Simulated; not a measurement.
**Fermi-contact shifts in Na3CoPCO7**

Aim: the shifts that the unpaired electrons of Co give to the NMR lines of 31P, 23Na and 13C in Na3CoPCO7 at 298 K.

Main program and level: unnamed code; DFT, PBEsol+U, plane-wave PAW, default files (PAW set soft_2), collinear spin, scalar-relativistic.

## Step 1: The structure

It takes space group P2_1/m (No. 11, monoclinic). The conventional cell has a = 5.146 Å, b = 6.618 Å, c = 8.893 Å, α = 90.00°, β = 90.51°, γ = 90.00°. Co has 6 O at 2.02 to 2.38 Å nearest. Nearest to P lie 4 O at 1.54 to 1.56 Å. Na has 6 O at 2.38 to 2.63 Å nearest. Nearest to Na lie 7 O at 2.29 to 2.79 Å. Nearest to O lie 1 P at 1.56 Å and 1 Co at 2.02 Å and 2 Na at 2.41 Å. Nearest to O lie 1 P at 1.54 Å and 1 Co at 2.05 Å and 2 Na at 2.29 Å. Farther neighbours and most contacts between anions are not listed.

The cell is an entry of the Crystallography Open Database; it need not be the form that is stable at ambient conditions. The atoms were relaxed beforehand at this level of theory at fixed cell, with all moments parallel.

## Step 2: Saturated spin state

With all Co moments parallel, the spin density at each nucleus is that of the fully magnetised paramagnet. A Hubbard U holds the open shell closer to the ion than the plain functional does, which changes how much spin reaches the ligands.

File input.yaml:

```yaml
crystal:
  lattice:
    - [5.1456, 0.0, 0.0]
    - [0.0, 6.61758, 0.0]
    - [-0.0798849921, 0.0, 8.8924611858]
  atoms:
    - { symbol: Co, position: [0.2178822292, 0.25, 0.3559127853], spin: 3.0 }
    - { symbol: Co, position: [0.7821177708, 0.75, 0.6440872147], spin: 3.0 }
    - { symbol: P, position: [0.2957503512, 0.75, 0.4139830555] }
    - { symbol: P, position: [0.7042496488, 0.25, 0.5860169445] }
    - { symbol: Na, position: [0.2295105278, 0.75, 0.0802685043] }
    - { symbol: Na, position: [0.7704894722, 0.25, 0.9197314957] }
    - { symbol: Na, position: [0.7503070423, 0.5024471558, 0.2655926539] }
    - { symbol: Na, position: [0.2496929577, 0.0024471558, 0.7344073461] }
    - { symbol: Na, position: [0.2496929577, 0.4975528442, 0.7344073461] }
    - { symbol: Na, position: [0.7503070423, 0.9975528442, 0.2655926539] }
    - { symbol: O, position: [0.4044786502, 0.25, 0.5569745951] }
    - { symbol: O, position: [0.5955213498, 0.75, 0.4430254049] }
    - { symbol: O, position: [0.1567790977, 0.75, 0.5666767935] }
    - { symbol: O, position: [0.8432209023, 0.25, 0.4333232065] }
    - { symbol: O, position: [0.7777593611, 0.0628571608, 0.6831676327] }
    - { symbol: O, position: [0.2222406389, 0.5628571608, 0.3168323673] }
    - { symbol: O, position: [0.2222406389, 0.9371428392, 0.3168323673] }
    - { symbol: O, position: [0.7777593611, 0.4371428392, 0.6831676327] }
    - { symbol: O, position: [0.281329218, 0.25, 0.9181214847] }
    - { symbol: O, position: [0.718670782, 0.75, 0.0818785153] }
    - { symbol: O, position: [0.4892740927, 0.25, 0.1409919254] }
    - { symbol: O, position: [0.5107259073, 0.75, 0.8590080746] }
    - { symbol: O, position: [0.0560517371, 0.25, 0.1323491957] }
    - { symbol: O, position: [0.9439482629, 0.75, 0.8676508043] }
    - { symbol: C, position: [0.2767425187, 0.25, 0.06270429] }
    - { symbol: C, position: [0.7232574813, 0.75, 0.93729571] }
magnetization:
  spin_polarized: true
kpoints:
  mp_grid: { grid: [5, 4, 3] }
scf:
  lower_state_search: "off"
  occupations: { method: fermi_dirac, width: 0.02 }
hamiltonian:
  xc: pbesol
  hubbard: [{ species: Co, l: d, u_eff: 3.3 }]
output:
  efg:
    contact_densities: true
    quadrupole_moments_barn: { Co: 0.42, Na: 0.104, O: -0.02558 }
  forces: false
  write_density: true
  write_potential: true
  elf: true
  volumetric_format: npy
```

Command:

```sh
$ dft run input.yaml --threads 8 --pin off --max-ram 16384MiB --backend cpu --events-out ev --progress --plain --runs-dir out
```

Numbers of over 12 decimals in the logs are rounded to 6 here.

Log:

```text
[a pick of lines, long numbers rounded; other set-up, energy and force rows are left out]
Functional definition: PBEsol
Crystal: 26 atoms, lattice volume = 302.801 Å³
Basis set: ecut = 420 eV, 5903 PW (Γ)
Symmetry: 4 space group operations
Magnetic group: BNS 11.50 (UNI 57), of the structure as read, at distance tolerance 6.7e-5 Å
k-points: 24 of 60
Functional: x = pbesol(κ = 0.804, μ = 0.123457), c = pbesol(β = 0.046)
SCF iter   1: F=—  HF=-28903.977093 eV  |F-HF|=—  |Δ(HF+E_count)|=         —  Δρ=2.48e-1 (↑6.93e-2 ↓2.48e-1)  dr2=2.70e2  dr2_m=2.75e1  M=1.483 μB ∫|m|=1.734 μB  β_m=0.30  ethr=3.10e-3  ⟨swp⟩=6.8  Hψ=25381  notcnv=0  defer=94
preconditioner: auto → Kerker (q_TF=auto, 2.524 Å⁻¹)  [metal: Δε(μ)=0.040 eV  Ē_g=19.495 eV  σ=0.020 eV  W_gap=0.45  n_scr=78 (ndim 8)  ℏωp=27.2 eV  f_vac=0.001  D(μ)=7.67/eV (n_scr^D=52)]
SCF iter   2: F=—  HF=-28881.426345 eV  |F-HF|=—  |Δ(HF+E_count)|=    2.26e1  Δρ=6.16e-2 (↑5.66e-2 ↓6.16e-2)  dr2=2.39e1  dr2_m=7.36e-1  M=6.000 μB ∫|m|=6.065 μB  β_m=0.30  ethr=3.10e-3  ⟨swp⟩=4.0  Hψ=13014  notcnv=0  defer=1011
SCF iter   3: F=—  HF=-28878.000167 eV  |F-HF|=—  |Δ(HF+E_count)|=    3.43e0  Δρ=4.15e-2 (↑3.11e-2 ↓4.15e-2)  dr2=1.08e1  dr2_m=5.92e-1  M=6.000 μB ∫|m|=6.061 μB  β_m=0.30  ethr=3.10e-3  ⟨swp⟩=2.4  Hψ=11754  notcnv=0  defer=1116
SCF iter   4: F=—  HF=-28876.855865 eV  |F-HF|=—  |Δ(HF+E_count)|=    1.14e0  Δρ=2.22e-2 (↑2.04e-2 ↓2.22e-2)  dr2=3.51e0  dr2_m=2.27e-1  M=6.000 μB ∫|m|=6.048 μB  β_m=0.30  ethr=3.10e-3  ⟨swp⟩=3.0  Hψ=11935  notcnv=0  defer=1123
SCF iter   5: F=—  HF=-28876.528922 eV  |F-HF|=—  |Δ(HF+E_count)|=   3.27e-1  Δρ=1.25e-2 (↑1.02e-2 ↓1.25e-2)  dr2=1.18e0  dr2_m=1.60e-1  M=6.000 μB ∫|m|=6.067 μB  β_m=0.40  ethr=1.85e-3  ⟨swp⟩=2.4  Hψ=10845  notcnv=0  defer=1117
SCF iter   6: F=—  HF=-28876.884907 eV  |F-HF|=—  |Δ(HF+E_count)|=   3.56e-1  Δρ=9.19e-3 (↑6.43e-3 ↓9.19e-3)  dr2=8.15e-1  dr2_m=6.27e-2  M=6.000 μB ∫|m|=6.070 μB  β_m=0.70  ethr=6.20e-4  ⟨swp⟩=2.5  Hψ=7066  notcnv=0  defer=1101
SCF iter   7: F=—  HF=-28876.973862 eV  |F-HF|=—  |Δ(HF+E_count)|=   8.90e-2  Δρ=4.03e-3 (↑3.24e-3 ↓4.03e-3)  dr2=2.36e-1  dr2_m=2.86e-3  M=6.000 μB ∫|m|=6.069 μB  β_m=0.76  ethr=4.29e-4  ⟨swp⟩=2.7  Hψ=7533  notcnv=0  defer=1101
SCF iter   8: F=—  HF=-28876.940038 eV  |F-HF|=—  |Δ(HF+E_count)|=   3.38e-2  Δρ=1.94e-3 (↑1.74e-3 ↓1.94e-3)  dr2=6.86e-2  dr2_m=6.43e-4  M=6.000 μB ∫|m|=6.065 μB  β_m=0.88  ethr=1.24e-4  ⟨swp⟩=3.0  Hψ=9860  notcnv=0  defer=1095
preconditioner: auto → Resta (q_TF=auto, 2.524 Å⁻¹)  ε∞=3.2  [insulator: Δε(μ)=2.905 eV  Ē_g=18.483 eV  σ=0.020 eV  W_gap=1.00  n_scr=78 (ndim 8)  ℏωp=27.2 eV  f_vac=0.103  D(μ)=0.00/eV (n_scr^D=0)  ε∞_Penn≈3.2]
SCF iter   9: F=—  HF=-28876.938189 eV  |F-HF|=—  |Δ(HF+E_count)|=   1.85e-3  Δρ=1.14e-3 (↑5.60e-4 ↓1.14e-3)  dr2=6.82e-3  dr2_m=6.15e-4  M=6.000 μB ∫|m|=6.063 μB  β_m=0.88  ethr=3.61e-5  ⟨swp⟩=3.1  Hψ=8633  notcnv=0  defer=1096
SCF iter  10: F=—  HF=-28876.938324 eV  |F-HF|=—  |Δ(HF+E_count)|=   1.35e-4  Δρ=4.97e-4 (↑3.08e-4 ↓4.97e-4)  dr2=1.08e-3  dr2_m=1.63e-4  M=6.000 μB ∫|m|=6.065 μB  β_m=0.94  ethr=3.59e-6  ⟨swp⟩=2.1  Hψ=9202  notcnv=0  defer=1096
[...]
SCF iter  13: F=—  HF=-28876.939709 eV  |F-HF|=—  |Δ(HF+E_count)|=   4.37e-4  Δρ=2.55e-4 (↑1.08e-4 ↓2.55e-4)  dr2=1.32e-4  dr2_m=3.61e-5  M=6.000 μB ∫|m|=6.066 μB  β_m=0.99  ethr=1.35e-7  ⟨swp⟩=2.4  Hψ=9623  notcnv=0  defer=1096
SCF iter  14: F=—  HF=-28876.940179 eV  |F-HF|=—  |Δ(HF+E_count)|=   4.70e-4  Δρ=2.17e-4 (↑1.03e-4 ↓2.17e-4)  dr2=1.14e-4  dr2_m=2.50e-5  M=6.000 μB ∫|m|=6.066 μB  β_m=0.55  ethr=6.97e-8  ⟨swp⟩=2.2  Hψ=9462  notcnv=0  defer=1096
SCF iter  15: F=—  HF=-28876.940688 eV  |F-HF|=—  |Δ(HF+E_count)|=   5.09e-4  Δρ=1.54e-4 (↑6.96e-5 ↓1.54e-4)  dr2=4.61e-5  dr2_m=1.40e-5  M=6.000 μB ∫|m|=6.066 μB  β_m=0.56  ethr=6.01e-8  ⟨swp⟩=2.3  Hψ=9520  notcnv=0  defer=1096
SCF iter  16: F=—  HF=-28876.941037 eV  |F-HF|=—  |Δ(HF+E_count)|=   3.49e-4  Δρ=9.74e-5 (↑2.18e-5 ↓9.74e-5)  dr2=1.41e-5  dr2_m=6.35e-6  M=6.000 μB ∫|m|=6.067 μB  β_m=0.94  ethr=2.43e-8  ⟨swp⟩=2.9  Hψ=10293  notcnv=0  defer=1096
SCF iter  17: F=—  HF=-28876.941134 eV  |F-HF|=—  |Δ(HF+E_count)|=   9.72e-5  Δρ=4.56e-5 (↑3.25e-5 ↓4.56e-5)  dr2=1.05e-5  dr2_m=6.76e-7  M=6.000 μB ∫|m|=6.067 μB  β_m=0.97  ethr=7.40e-9  ⟨swp⟩=2.9  Hψ=10966  notcnv=0  defer=1096
SCF iter  18: F=—  HF=-28876.941140 eV  |F-HF|=—  |Δ(HF+E_count)|=   6.63e-6  Δρ=3.33e-5 (↑2.66e-5 ↓3.33e-5)  dr2=6.16e-6  dr2_m=2.86e-7  M=6.000 μB ∫|m|=6.067 μB  β_m=0.82  ethr=5.54e-9  ⟨swp⟩=2.2  Hψ=9536  notcnv=0  defer=1096
SCF iter  19: F=—  HF=-28876.941139 eV  |F-HF|=—  |Δ(HF+E_count)|=   1.08e-6  Δρ=1.70e-5 (↑5.39e-6 ↓1.70e-5)  dr2=3.70e-7  dr2_m=1.82e-7  M=6.000 μB ∫|m|=6.067 μB  β_m=0.91  ethr=3.24e-9  ⟨swp⟩=2.0  Hψ=9445  notcnv=0  defer=1096
SCF iter  20: F=—  HF=-28876.941140 eV  |F-HF|=—  |Δ(HF+E_count)|=   1.21e-6  Δρ=1.24e-5 (↑6.02e-6 ↓1.24e-5)  dr2=3.80e-7  dr2_m=8.21e-8  M=6.000 μB ∫|m|=6.067 μB  β_m=0.96  ethr=1.95e-10  ⟨swp⟩=2.7  Hψ=9856  notcnv=0  defer=1096
SCF iter  21: F=—  HF=-28876.941142 eV  |F-HF|=—  |Δ(HF+E_count)|=   1.80e-6  Δρ=8.54e-6 (↑7.11e-6 ↓8.54e-6)  dr2=5.10e-7  dr2_m=1.15e-8  M=6.000 μB ∫|m|=6.067 μB  β_m=0.82  ethr=1.95e-10  ⟨swp⟩=3.0  Hψ=10434  notcnv=0  defer=1096
[...]
atom   8  Na V_zz =    -0.821865   η = 0.4944   by run symmetry: allowed   C_q = -2.0668 MHz
            electrostatic potential = -978.272742 V   contact ρ = 5875.944043 e/Å³   contact ρ_s (e/Å³): all electrons -0.002636, valence -0.002573
  atom   9  Na V_zz =    -0.821865   η = 0.4944   by run symmetry: allowed   C_q = -2.0668 MHz
            electrostatic potential = -978.272742 V   contact ρ = 5875.944043 e/Å³   contact ρ_s (e/Å³): all electrons -0.002636, valence -0.002573
  atom  10  Na V_zz =    -0.821865   η = 0.4944   by run symmetry: allowed   C_q = -2.0668 MHz
            electrostatic potential = -978.272742 V   contact ρ = 5875.944043 e/Å³   contact ρ_s (e/Å³): all electrons -0.002636, valence -0.002573
  atom  11  O  V_zz =    +8.617537   η = 0.3777   by run symmetry: allowed   C_q = -5.3301 MHz
            electrostatic potential = -619.845194 V   contact ρ = 2142.454249 e/Å³   contact ρ_s (e/Å³): all electrons +0.422996, valence +0.484765
  atom  12  O  V_zz =    +8.617537   η = 0.3777   by run symmetry: allowed   C_q = -5.3301 MHz
            electrostatic potential = -619.845194 V   contact ρ = 2142.454249 e/Å³   contact ρ_s (e/Å³): all electrons +0.422996, valence +0.484765
  atom  13  O  V_zz =    +9.102340   η = 0.1910   by run symmetry: allowed   C_q = -5.6300 MHz
            electrostatic potential = -619.909859 V   contact ρ = 2142.056871 e/Å³   contact ρ_s (e/Å³): all electrons +0.536455, valence +0.582408
  atom  14  O  V_zz =    +9.102340   η = 0.1910   by run symmetry: allowed   C_q = -5.6300 MHz
            electrostatic potential = -619.909859 V   contact ρ = 2142.056871 e/Å³   contact ρ_s (e/Å³): all electrons +0.536455, valence +0.582408
  atom  15  O  V_zz =    +8.679351   η = 0.2275   by run symmetry: allowed   C_q = -5.3684 MHz
            electrostatic potential = -619.934568 V   contact ρ = 2142.578387 e/Å³   contact ρ_s (e/Å³): all electrons +0.486064, valence +0.535936
  atom  16  O  V_zz =    +8.679351   η = 0.2275   by run symmetry: allowed   C_q = -5.3684 MHz
            electrostatic potential = -619.934568 V   contact ρ = 2142.578387 e/Å³   contact ρ_s (e/Å³): all electrons +0.486064, valence +0.535936
  atom  17  O  V_zz =    +8.679351   η = 0.2275   by run symmetry: allowed   C_q = -5.3684 MHz
            electrostatic potential = -619.934568 V   contact ρ = 2142.578387 e/Å³   contact ρ_s (e/Å³): all electrons +0.486064, valence +0.535936
  atom  18  O  V_zz =    +8.679351   η = 0.2275   by run symmetry: allowed   C_q = -5.3684 MHz
            electrostatic potential = -619.934568 V   contact ρ = 2142.578387 e/Å³   contact ρ_s (e/Å³): all electrons +0.486064, valence +0.535936
  atom  19  O  V_zz =   +11.344591   η = 0.9360   by run symmetry: allowed   C_q = -7.0169 MHz
            electrostatic potential = -619.566789 V   contact ρ = 2142.499453 e/Å³   contact ρ_s (e/Å³): all electrons +0.014688, valence +0.027550
  atom  20  O  V_zz =   +11.344591   η = 0.9360   by run symmetry: allowed   C_q = -7.0169 MHz
            electrostatic potential = -619.566789 V   contact ρ = 2142.499453 e/Å³   contact ρ_s (e/Å³): all electrons +0.014688, valence +0.027550
  atom  21  O  V_zz =   +10.906287   η = 0.7596   by run symmetry: allowed   C_q = -6.7458 MHz
            electrostatic potential = -619.560178 V   contact ρ = 2143.032389 e/Å³   contact ρ_s (e/Å³): all electrons +0.170593, valence +0.206015
  atom  22  O  V_zz =   +10.906287   η = 0.7596   by run symmetry: allowed   C_q = -6.7458 MHz
            electrostatic potential = -619.560178 V   contact ρ = 2143.032389 e/Å³   contact ρ_s (e/Å³): all electrons +0.170593, valence +0.206015
  atom  23  O  V_zz =   +10.782245   η = 0.6114   by run symmetry: allowed   C_q = -6.6691 MHz
            electrostatic potential = -619.454188 V   contact ρ = 2143.083656 e/Å³   contact ρ_s (e/Å³): all electrons +0.321786, valence +0.386776
  atom  24  O  V_zz =   +10.782245   η = 0.6114   by run symmetry: allowed   C_q = -6.6691 MHz
            electrostatic potential = -619.454188 V   contact ρ = 2143.083656 e/Å³   contact ρ_s (e/Å³): all electrons +0.321786, valence +0.386776
  atom  25  C  V_zz =    +2.528328   η = 0.0671   by run symmetry: allowed
            electrostatic potential = -408.660729 V   contact ρ = 860.108505 e/Å³   contact ρ_s (e/Å³): all electrons -0.020347, valence -0.020378
  atom  26  C  V_zz =    +2.528328   η = 0.0671   by run symmetry: allowed
            electrostatic potential = -408.660729 V   contact ρ = 860.108505 e/Å³   contact ρ_s (e/Å³): all electrons -0.020347, valence -0.020378
--- Band table (eV; the first three rows and the last of 48) ---
  k-point 0 ↑: bands = ["-90.4033", "-90.4032", "-54.2562", "-54.2562", "-54.0135", "-54.0135", "-53.1603", "-53.1603", "-44.7198", "-44.7197", "-44.2090", "-44.2090", "-44.2050", "-44.2050", "-17.1850", "-17.1633", "-16.8636", "-16.8594", "-16.8216", "-16.8162", "-16.7585", "-16.7579", "-16.4089", "-16.3688", "-16.3561", "-16.3471", "-16.3248", "-16.3227", "-16.3138", "-16.3134", "-16.2970", "-16.2952", "-16.2735",  [...]
  k-point 1 ↑: bands = ["-90.4033", "-90.4032", "-54.2562", "-54.2562", "-54.0135", "-54.0135", "-53.1603", "-53.1603", "-44.7198", "-44.7197", "-44.2090", "-44.2090", "-44.2050", "-44.2050", "-17.1854", "-17.1654", "-16.8636", "-16.8594", "-16.8217", "-16.8162", "-16.7602", "-16.7521", "-16.4289", "-16.3895", "-16.3468", "-16.3334", "-16.3201", "-16.3139", "-16.3134", "-16.3004", "-16.2968", "-16.2953", "-16.2735",  [...]
  k-point 2 ↑: bands = ["-90.4033", "-90.4033", "-54.2563", "-54.2562", "-54.0135", "-54.0135", "-53.1603", "-53.1603", "-44.7198", "-44.7197", "-44.2084", "-44.2084", "-44.2056", "-44.2056", "-17.1832", "-17.1679", "-16.8615", "-16.8586", "-16.8208", "-16.8170", "-16.7568", "-16.7563", "-16.3922", "-16.3734", "-16.3596", "-16.3414", "-16.3259", "-16.3241", "-16.3162", "-16.3126", "-16.3006", "-16.2932", "-16.2856",  [...]
  k-point 23 ↓: bands = ["-87.1923", "-87.1923", "-50.8229", "-50.8229", "-50.7581", "-50.7581", "-50.4213", "-50.4213", "-44.7191", "-44.7191", "-44.2074", "-44.2074", "-44.2069", "-44.2069", "-17.2140", "-17.2140", "-16.8594", "-16.8594", "-16.8182", "-16.8182", "-16.6605", "-16.6605", "-16.3802", "-16.3802", "-16.3405", "-16.3405", "-16.3357", "-16.3357", "-16.3225", "-16.3225", "-16.3126", "-16.3126", "-16.2773", [...]
Occupation matrices written to <dir>
[key lines of the parts left out:]
SCF converged after 22 iterations
Magnetization: 6.0000 μB (98.0000 up, 92.0000 down)
Free energy (F): -28876.941142 eV
Fermi energy:    6.422965 eV
```

It took 77 s on 8 threads of Arm Neoverse N1, shared host; peak memory 2.8 GiB.

The cell holds 6.00 μB on 2 Co, so S = 1.50. The contact field is B = (2μ₀/3) μB ρ_s, 7.769 T for 1 e/Å³, and A_iso = γB/(2πS) sums over all ions. The valence part leaves out the polarisation of the shells that the files keep in the core (H has none; for Li and Na most or all inner electrons count as valence):

| site | atom | atoms in cell | links to Co | field (T) | valence part (T) | A_iso (MHz) |
| --- | --- | --- | --- | --- | --- | --- |
| P | 3 | 2 | 4 Co through links of 127 to 134° (3) and 138° (1) | 1.87 | 1.84 | 21.5 |
| Na(1) | 5 | 2 | 4 Co through links of 130° (2), 165° (1) and 180° (1) | 0.132 | 0.131 | 0.992 |
| Na(2) | 7 | 4 | 3 Co through links of 79 to 88° (4), 88° (1) and 115° (1) | -0.0205 | -0.0200 | -0.154 |
| C | 25 | 2 | 1 Co through links of 86° (1) and 96° (1) | -0.158 | -0.158 | -1.13 |
| O(1) | 11 | 2 | bonded to 1 Co at 2.02 Å | 3.29 | 3.77 | -12.7 |
| O(2) | 13 | 2 | bonded to 1 Co at 2.05 Å | 4.17 | 4.52 | -16.0 |
| O(3) | 15 | 4 | bonded to 1 Co at 2.10 Å | 3.78 | 4.16 | -14.5 |
| O(4) | 19 | 2 | no Co within 3.2 Å | 0.114 | 0.214 | -0.439 |
| O(5) | 21 | 2 | bonded to 1 Co at 2.38 Å | 1.33 | 1.60 | -5.10 |
| O(6) | 23 | 2 | bonded to 1 Co at 2.15 Å | 2.50 | 3.01 | -9.62 |

Spin density in the ac plane at fractional y = 0.250, with atoms of Co and P and Na and O and C within 0.2 Å of it.

Ten even steps from '_' (0.0 e/Å³) to '@' (6.7 e/Å³), each cell a mean:
```
____________________________
____________________________
____________________________
____________________________
____________________________
____________________________
____________________________
____________________________
____________________________
____________________________
____________________________
____________________________
____________________________
____________________________
____--**..__________________
____++@@::__________________
____....____________________
____________________________
____________________________
____________________________
____________________________
____________________________
____________________________
____________________________
```
Columns run along a (5.1 Å), rows up along c (8.9 Å). Atoms in or near the plane, at fractional coordinates: Co at (0.22, 0.36), P at (0.70, 0.59), Na at (0.77, 0.92), O at (0.40, 0.56), O at (0.84, 0.43), O at (0.28, 0.92), O at (0.49, 0.14), O at (0.06, 0.13), C at (0.28, 0.06).

(Continued in part 2 of 2.)

[Logs are printed without paths, hosts, clocks, repeated set-up lines and the standing remarks that a program may print on its own settings, such as how far it seeks lower states.]

[Hosts, paths, dates, database ids (printed as entryN), source tags and the programs' standing remarks are cut or masked in the printed files.]
